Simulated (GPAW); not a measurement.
**C: optical spectrum from first principles**

Aim: the dielectric function of C, and the optical constants that follow from it. The cell comes from an older database entry, whose edges can differ from later determinations, mostly by under a per cent.

Program: GPAW 26.7.0. Level of theory: DFT, PBE, plane-wave PAW (GPAW data sets), scalar-relativistic, RPA, optical limit. Results are calculated unless marked as measured.

This is a report of a sequence of runs, with most program output left out.

The database entry behind the starting cell differs from later determinations by our own check (an axis about 1.2 % long against later determinations), so it need not match the best structure at ambient conditions.

**1. The starting structure**

The structure is hexagonal, space group P6_3mc (No. 186). Conventional cell: a = 2.470 Å, b = 2.470 Å, c = 6.790 Å, α = 90.00°, β = 90.00°, γ = 120.00°. Nearest to C lie 3 C at 1.43 Å. C has 3 C at 1.43 Å nearest.

**2. Ground state**

The self-consistent density comes first; it also tells whether there is a gap, which decides the occupations and the need for a Drude term.

This step: DFT, PBE, plane-wave PAW (GPAW data sets), scalar-relativistic, ground state (GPAW 26.7.0).

gs.py reads:

```python
from ase import Atoms
from ase.dft.bandgap import bandgap
from gpaw import GPAW, PW, FermiDirac

atoms = Atoms(['C', 'C', 'C', 'C'],
              cell=[[2.470000000000, 0.000000000000, 0.000000000000],
                    [-1.235000000000, 2.139082747300, 0.000000000000],
                    [0.000000000000, 0.000000000000, 6.790000000000]],
              scaled_positions=[[0.666666666700, 0.333333333300, 0.505000000000],
                                [0.333333333300, 0.666666666700, 0.005000000000],
                                [0.000000000000, 0.000000000000, 0.500000000000],
                                [0.000000000000, 0.000000000000, 0.000000000000]],
              pbc=[True, True, True])
atoms.calc = GPAW(mode=PW(550), xc='PBE', kpts={'size': (12, 12, 4), 'gamma': True},
                  occupations=FermiDirac(0.05), maxiter=150, txt='gs.txt')
print('energy (eV)', atoms.get_potential_energy())
print('Fermi level (eV)', atoms.calc.get_fermi_level())
print('valence electrons', atoms.calc.get_number_of_electrons())
print('gap (eV)', bandgap(atoms.calc, output=None)[0])
print('direct gap (eV)', bandgap(atoms.calc, direct=True, output=None)[0])
atoms.calc.write('gs.gpw')
```

The run is started by

```bash
OMP_NUM_THREADS=1 python gs.py
```

It took 13 s on 1 thread of Arm Neoverse V2, shared host; peak memory 0.15 GiB.

Read-outs, printed or worked out from the files:

```
energy       : -36.81 eV
Fermi energy : 6.008 eV
electrons    : 16
```

There are states at the Fermi level within the smearing, so the occupations stay smeared and the carriers get a Drude term.

**3. Bands for the response**

At the fixed density, many empty bands are solved on the mesh of the response, since the spectrum sums over them.

This step: DFT, PBE, plane-wave PAW (GPAW data sets), scalar-relativistic, bands at fixed density (GPAW 26.7.0).

nscf.py reads:

```python
from ase.dft.bandgap import bandgap
from gpaw import GPAW, FermiDirac

calc = GPAW('gs.gpw').fixed_density(kpts={'size': (15, 15, 5), 'gamma': True}, nbands=36, convergence={'bands': 30},
                                    occupations=FermiDirac(0.05), txt='nscf.txt')
print('gap (eV)', bandgap(calc, output=None)[0])
print('direct gap (eV)', bandgap(calc, direct=True, output=None)[0])
print('top band over the Fermi level (eV)', min(calc.get_eigenvalues(kpt=k)[29] for k in range(len(calc.get_ibz_k_points()))) - calc.get_fermi_level())
calc.write('full.gpw', mode='all')
```

The run is started by

```bash
OMP_NUM_THREADS=1 python nscf.py
```

Elapsed: 58 s, on 1 thread; peak memory 0.24 GiB.

**4. Dielectric function, RPA**

Local fields let the induced charge screen the field inside the cell, which as a rule lowers ε, most along directions where the density is uneven.

This step: DFT, PBE, plane-wave PAW (GPAW data sets), scalar-relativistic, RPA, optical limit (GPAW 26.7.0).

df.py reads:

```python
from gpaw.response.df import DielectricFunction

df = DielectricFunction('full.gpw', frequencies={'type': 'nonlinear', 'domega0': 0.03, 'omega2': 8},
                        ecut=50,
                        eta=0.12,
                        nbands=30,
                        rate=0.1,
                        txt='df.txt')
for direction in ['x', 'z']:
    df.get_dielectric_function(xc='RPA', direction=direction, filename=f'df_{direction}.csv')
```

The run is started by

```bash
OMP_NUM_THREADS=1 python df.py
```

Run time: 9.1 s. Hardware: 1 thread; peak memory 0.2 GiB.

Read-outs, printed or worked out from the files:

* centre of weight of the strongest loss peak in the window: 6.917 eV

Some rows of df_x.csv (energy; Re and Im without local fields; Re and Im with them):

```text
0.000000, 287.570954, 0.000000, 287.421299, 0.000000
0.429336, -15.469348, 69.230814, -15.564287, 69.224480
0.878195, -11.060741, 9.918976, -11.175139, 9.912417
1.347938, 9.543342, 6.881803, 9.400636, 6.861377
1.840057, 3.201556, 10.372575, 3.076870, 10.331888
2.356191, 5.125618, 7.753441, 4.997951, 7.696049
2.898142, 1.602135, 9.642189, 1.503083, 9.548615
3.467895, 3.301876, 8.640994, 3.210964, 8.537172
4.067647, -3.396552, 14.971537, -3.260620, 14.812941
4.699832, -4.934581, 4.408139, -4.921963, 4.383033
5.367152, -2.585104, 2.927163, -2.579666, 2.903351
6.072622, -0.744992, 1.350487, -0.769136, 1.326324
6.819608, 0.308560, 0.943123, 0.272185, 0.919370
7.611886, 0.973845, 0.630139, 0.930881, 0.608565
8.453705, 1.752040, 0.368312, 1.690116, 0.350313
9.349861, 2.606975, 0.238604, 2.508464, 0.221861
10.305790, 3.777071, 0.397772, 3.592899, 0.350921
11.327680, 6.086471, 2.440148, 5.720456, 1.888677
12.422601, 3.862809, 3.484674, 4.103656, 3.375017
13.598673, 3.108677, 8.931212, 3.575985, 8.694853
```

The Im ε has structure finer than the step of the table below, so its rows give means over 0.5 eV, whole bins alone (the curve runs from 0.305 to 14.0 eV). Peaks (eV: height): E ∥ x 1.59: 17.8, 2.74: 13.3, 3.89: 17.0, 13.69: 8.97; E ∥ z 3.68: 0.986, 10.81: 3.13, 11.48: 6.31, 13.17: 3.43.

Sum at mesh points, not converged in k. Table of Im ε by photon energy; means over each step:

```csv
photon energy (eV),E ∥ x,E ∥ z
1.0,8.18,0.0578
1.5,11.9,0.197
2.0,8.21,0.580
2.5,8.37,0.509
3.0,8.90,0.370
3.5,8.73,0.720
4.0,14.0,0.722
4.5,7.48,0.420
5.0,3.82,0.241
5.5,2.56,0.168
6.0,1.44,0.119
6.5,1.12,0.0946
7.0,0.814,0.0797
7.5,0.551,0.0730
8.0,0.428,0.0659
8.5,0.326,0.0912
9.0,0.284,0.100
9.5,0.245,0.132
10.0,0.284,0.272
10.5,0.376,1.06
11.0,0.704,2.76
11.5,2.34,5.26
12.0,3.84,4.67
12.5,3.95,2.22
13.0,6.25,2.76
13.5,7.65,2.69
```

Values under 1 per cm are given as 1; sum at mesh points, not converged in k. Absorption coefficient against photon energy:

```csv
photon energy (eV),E ∥ x (1/cm),E ∥ z (1/cm)
0.5,3.2e5,3213
1.0,2.4e5,1628
1.5,2.8e5,8511
2.0,4.1e5,43643
2.5,2.8e5,35170
3.0,4.8e5,34029
3.5,5.7e5,76833
4.0,1.2e6,90237
4.5,1.3e6,72463
5.0,9.6e5,41563
5.5,9.4e5,34219
6.0,6.8e5,19884
6.5,6.1e5,19934
7.0,4.7e5,21450
7.5,2.4e5,21245
8.0,1.4e5,15117
8.5,1.1e5,24629
9.0,88110,25477
9.5,67395,32307
10.0,73109,61035
10.5,1.0e5,1.9e5
11.0,1.6e5,6.0e5
11.5,5.2e5,1.5e6
12.0,8.7e5,1.8e6
12.5,9.1e5,1.2e6
13.0,1.6e6,1.1e6
13.5,2.1e6,1.6e6
```

The loss function −Im 1/ε at q → 0 has structure finer than the step of the table below, so its rows give means over 0.5 eV, whole bins alone (the curve runs from 0.305 to 14.0 eV). Peaks (eV: height): E ∥ x 6.66: 1.16, 7.10: 1.39; E ∥ z 4.16: 0.177, 12.59: 0.462.

Sum at mesh points, not converged in k. Table of loss function −Im 1/ε at q → 0 by energy loss; means over each step:

```csv
energy loss (eV),E ∥ x,E ∥ z
1.0,0.0993,0.00834
1.5,0.0580,0.0236
2.0,0.110,0.0753
2.5,0.0750,0.0762
3.0,0.0998,0.0594
3.5,0.0890,0.0992
4.0,0.0643,0.141
4.5,0.0920,0.0985
5.0,0.171,0.0549
5.5,0.224,0.0336
6.0,0.473,0.0226
6.5,0.857,0.0167
7.0,1.09,0.0128
7.5,0.515,0.0106
8.0,0.231,0.00856
8.5,0.108,0.0105
9.0,0.0577,0.00993
9.5,0.0339,0.0105
10.0,0.0275,0.0156
10.5,0.0252,0.0333
11.0,0.0258,0.0848
11.5,0.0615,0.117
12.0,0.0800,0.218
12.5,0.105,0.399
13.0,0.0924,0.270
13.5,0.106,0.378
```

The Im ε, E ∥ x has structure finer than the step of the table below, so its rows give means over 0.5 eV, whole bins alone (the curve runs from 0.305 to 14.0 eV). Peaks (eV: height): without local fields 1.59: 17.8, 2.74: 13.4, 3.89: 17.4, 12.18: 5.98, 13.69: 9.09; with local fields 1.59: 17.8, 2.74: 13.3, 3.89: 17.0, 13.69: 8.97.

Sum at mesh points, not converged in k. The Im ε, E ∥ x by photon energy; means over each step:

```csv
photon energy (eV),without local fields,with local fields
1.0,8.19,8.18
1.5,11.9,11.9
2.0,8.24,8.21
2.5,8.44,8.37
3.0,9.01,8.90
3.5,8.87,8.73
4.0,14.2,14.0
4.5,7.53,7.48
5.0,3.86,3.82
5.5,2.58,2.56
6.0,1.46,1.44
6.5,1.14,1.12
7.0,0.835,0.814
7.5,0.570,0.551
8.0,0.446,0.428
8.5,0.343,0.326
9.0,0.303,0.284
9.5,0.266,0.245
10.0,0.316,0.284
10.5,0.431,0.376
11.0,0.886,0.704
11.5,2.95,2.34
12.0,4.54,3.84
12.5,4.17,3.95
13.0,6.52,6.25
13.5,7.78,7.65
```

The reflectivity at normal incidence has structure finer than the step of the table below, so its rows give means over 0.5 eV, whole bins alone (the curve runs from 0.305 to 14.0 eV). Peaks (eV: height): E ∥ x 1.63: 48.7, 2.74: 42.1, 4.65: 61.8; E ∥ z 1.88: 7.48, 10.81: 19.8, 11.94: 29.1, 13.69: 24.4.

Sum at mesh points, not converged in k. Table of reflectivity at normal incidence by photon energy; means over each step:

```csv
photon energy (eV),E ∥ x (%),E ∥ z (%)
1.0,50.6,5.66
1.5,40.3,6.68
2.0,34.2,6.66
2.5,32.8,5.70
3.0,35.0,5.25
3.5,33.9,6.51
4.0,50.0,4.75
4.5,56.2,3.49
5.0,48.8,3.45
5.5,49.0,3.96
6.0,39.1,4.23
6.5,25.0,4.60
7.0,11.2,5.08
7.5,2.13,5.61
8.0,1.37,6.23
8.5,2.25,6.95
9.0,4.00,7.90
9.5,5.93,9.30
10.0,8.12,11.6
10.5,10.7,16.1
11.0,14.9,18.4
11.5,19.0,25.4
12.0,22.3,28.1
12.5,21.2,15.8
13.0,28.1,15.2
13.5,31.8,22.4
```

At chosen wavelengths:

```csv
wavelength (nm),n x,k x,R (%) x,1/α x,n z,k z,R (%) z,1/α z
1550,1.64,4.426,75.3,28 nm,1.59,0.020,5.2,6.1 µm
1064,2.04,1.227,24.2,69 nm,1.65,0.018,6.0,4.8 µm
633,2.28,2.143,40.6,24 nm,1.70,0.198,7.3,254 nm
450,2.98,2.173,42.1,16 nm,1.54,0.162,4.9,221 nm
405,2.44,1.531,31.1,21 nm,1.58,0.093,5.1,345 nm
365,2.61,1.788,35.7,16 nm,1.66,0.186,6.7,156 nm
193,0.66,0.987,29.5,16 nm,1.54,0.036,4.5,426 nm
```

A polished face would reflect 18 % of daylight and look faintly violet (CIE x = 0.309, y = 0.298 under D65).

**5. Results**

| Quantity | Value |
| --- | --- |
| centre of weight of the strongest loss peak in the window, first axis | 6.92 eV |

At this level (PBE, RPA) C is a metal. The mesh is too coarse to trust the carriers' weight, the reflectivity or the colour to better than tens of per cent. A polished face would reflect 18 % of daylight and look faintly violet (CIE x = 0.309, y = 0.298 under D65). The carriers' damping of 0.1 eV is typed, not computed; it shapes the response at the lowest energies. GPAW's carrier term has the form −ωp²/(ω + i·rate)², which damps like twice the rate and fails at low energy, so the curves leave the lowest energies out. The sum runs over mesh points 0.20 Å⁻¹ apart with no interpolation, so peaks are partly noise of the mesh, and the Drude plasma energy, a sum over the Fermi surface, isn't converged.

[Machine, clock and banner lines and Python warnings are left out of the logs.]

[Logs are printed without paths, hosts, clocks, repeated set-up lines and the standing remarks that a program may print on its own settings, such as how far it seeks lower states.]

[Hosts, paths, dates, database ids (printed as entryN), source tags and the programs' standing remarks are cut or masked in the printed files.]
